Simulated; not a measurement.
**Collinear magnetic orders of EuMg2Sb2**

Wanted: the moments of EuMg2Sb2 and the energy of each order that was tried.

Program: an electronic-structure code. Level of theory: LDA with U = 4.8 eV on Eu f; plane-wave spin-polarised DFT, collinear, default PAW files, self-consistent single point. Results are calculated unless marked as measured.

**Measured values to reproduce.**

For EuMg2Sb2, trigonal CaAl2Si2-type (flux-grown single crystal, 1.8 K), “A-type antiferromagnetic order in semiconducting EuMg2Sb2 single crystals” (2022, arxiv:2204.05261) gives, by isothermal magnetization up to 5.5 T: moment (saturation moment per Eu, both field directions) 7 ± 0.5 μB [field-induced saturation moment above the critical fields, not the zero-field ordered …].

Report form: the programs' logs are mostly left out.

In doubt: couplings from runs with rigid moments are approximate, which bears on exchange couplings and what follows from them.

### Step 1. The structure

Symmetry: P-3m1, No. 164, trigonal system. The conventional cell has a = 4.695 Å, b = 4.695 Å, c = 7.724 Å, α = 90.00°, β = 90.00°, γ = 120.00°. Nearest to Eu lie 6 Sb at 3.34 Å. Mg has 4 Sb at 2.86 to 2.92 Å nearest. Nearest to Sb lie 4 Mg at 2.86 to 2.92 Å and 3 Eu at 3.34 Å. Farther neighbours are not listed.

### Step 2. Order 1, typed as ferro +

The first start has every moment pointing the same way.

Contents of input.yaml:

```yaml
crystal:
  lattice:
    - [4.695, 0.0, 0.0]
    - [-2.3475, 4.0659892708, 0.0]
    - [0.0, 0.0, 7.724]
  atoms:
    - { symbol: Eu, position: [0.0, 0.0, 0.0], spin: 7.0 }
    - { symbol: Mg, position: [0.3333333333, 0.6666666667, 0.6308] }
    - { symbol: Mg, position: [0.6666666667, 0.3333333333, 0.3692] }
    - { symbol: Sb, position: [0.6666666667, 0.3333333333, 0.7471] }
    - { symbol: Sb, position: [0.3333333333, 0.6666666667, 0.2529] }
magnetization:
  spin_polarized: true
kpoints:
  mp_grid: { grid: [10, 10, 6] }
hamiltonian:
  xc: lda
  hubbard:
    sites: [{ species: Eu, l: f, u_eff: 4.8 }]
    projectors: ortho-atomic
scf:
  occupations: { method: fermi_dirac, width: 0.15 }
checkpoint:
  write: ground.run
  compress: false
  write_wavefunctions: false
  write_every: 100000
```

Launch:

```console
$ dft run input.yaml --threads 4 --pin off --max-ram 8192MiB --backend cpu --events-out ev --progress --plain --runs-dir out
```

Run time: 12 s. Hardware: 4 threads of AMD EPYC 9R45, shared host; peak memory 1.1 GiB.

Site moment by atom:

```csv
atom,site moment (μB)
Eu1,6.94
Mg2,-0.01
Mg3,-0.01
Sb4,-0.02
Sb5,-0.02
```

The run ends ferromagnetic, with moments up to 6.94 μB.

### Step 3. Start 2: antiferro q=(0,1/2,0) +−

Wavevectors q are in fractions of the reciprocal vectors of the first cell as typed.

Opposed moments come next; the k mesh has the same density, so that energies compare.

This order needs a doubled cell of 10 atoms.

input.yaml, the sections that differ from step 2:

```yaml
crystal:
  lattice:
    - [4.695, 0.0, 0.0]
    - [-4.695, 8.1319785416, 0.0]
    - [0.0, 0.0, 7.724]
  atoms:
    - { symbol: Eu, position: [0.0, 0.0, 0.0], spin: 7.0 }
    - { symbol: Eu, position: [0.0, 0.5, 0.0], spin: -7.0 }
    - { symbol: Mg, position: [0.3333333333, 0.3333333334, 0.6308] }
    - { symbol: Mg, position: [0.3333333333, 0.8333333333, 0.6308] }
    - { symbol: Mg, position: [0.6666666667, 0.1666666666, 0.3692] }
    - { symbol: Mg, position: [0.6666666667, 0.6666666666, 0.3692] }
    - { symbol: Sb, position: [0.6666666667, 0.1666666666, 0.7471] }
    - { symbol: Sb, position: [0.6666666667, 0.6666666666, 0.7471] }
    - { symbol: Sb, position: [0.3333333333, 0.3333333334, 0.2529] }
    - { symbol: Sb, position: [0.3333333333, 0.8333333333, 0.2529] }
kpoints:
  mp_grid: { grid: [10, 5, 6] }
output:
  write_density: true
  write_potential: true
  elf: true
  volumetric_format: npy
# magnetization, hamiltonian, scf, checkpoint: as in step 2
```

Wall time 73 s (4 threads); peak memory 3.8 GiB; 4.7 min of CPU time.

Site moment by atom:

```csv
atom,site moment (μB)
Eu1,6.94
Eu2,-6.94
Mg3,0.00
Mg4,0.00
Mg5,0.00
Mg6,0.00
Sb7,0.00
Sb8,0.00
Sb9,0.00
Sb10,0.00
```

The run ends antiferromagnetic, with moments up to 6.94 μB, 0.213 meV an atom above the first run in free energy.

### Step 4. Ranking

Lowest of the starts tried; no proof of the ground state. Ranking, by row:

```csv
typed order,final state,order kept,energy over the lowest (meV an atom),energy (meV a magnetic atom),largest moment (μB),net moment (μB a cell),atoms
ferro +,ferromagnetic,yes,0,0,6.939,7,5
"antiferro q=(0,1/2,0) +-",antiferromagnetic,yes,0.213,1.067,6.941,0,10
```

### Step 5. Outcome

```yaml
lowest_state_found: ferromagnetic (typed ferro +)
largest_site_moment_in_that_state: 6.94 μB
net_moment_a_cell_in_that_state: 7 μB
next_state: antiferromagnetic, 1.07 meV a magnetic atom higher
```

In words: Of the runs that finished, the ferromagnetic state from the start «ferro +» lies lowest, with moments up to 6.94 μB, 1.1 meV a magnetic atom below the next, an antiferromagnetic state. The two lowest states lie so close that the mesh, the functional or spin–orbit coupling could swap them. The moments on Eu change by no more than 1 % between the orders, so they keep their size. A coupling run on the lowest state with moments reads a negative rotation (-0.75 meV a cell at q = (0.00, 0.00, -0.50) of its cell, a point of a coarse mesh), so another order, collinear or not, may lie lower; for orders in the ranking the self-consistent energies outweigh this reading. These are free energies at a smearing of 0.15 eV; extrapolated to zero width the step to the next state is 0.698 meV a magnetic atom.

What this leaves open: Only 2 distinct collinear end states were compared; further patterns, canted and longer-period orders are not in the ranking. Computed site moments are spin alone, and a bulk measurement is set against the net moment of the parallel state; measured ones hold the orbital part as well. The cell is a database entry; whether it is the phase that this substance takes at low temperature was not checked, so the results belong to this structure alone. The 4f shell is half filled, so it carries no orbital moment to first order.

Comparison with the measured values:

| quantity | measured | LDA with U = 4.8 eV on Eu f |
| --- | --- | --- |
| moment (net of the parallel state, a Eu) (μB) | 7 | 7.00 (+0.0 %) |

Measured values from arxiv:2204.05261 (2022).

Verdict: The moment matches within 0.05 %. No cell relaxation is part of this session.

[Logs and program files are shortened in this print: banners, set-up blocks, solver, clock and traceback lines can be left out without a mark of their own.]

[Logs are printed without paths, hosts, clocks, repeated set-up lines and the standing remarks that a program may print on its own settings, such as how far it seeks lower states.]

[Hosts, paths, dates, database ids (printed as entryN), source tags and the programs' standing remarks are cut or masked in the printed files.]

[Where a cell is said to come from a database of computed structures, the database is the Materials Project.]
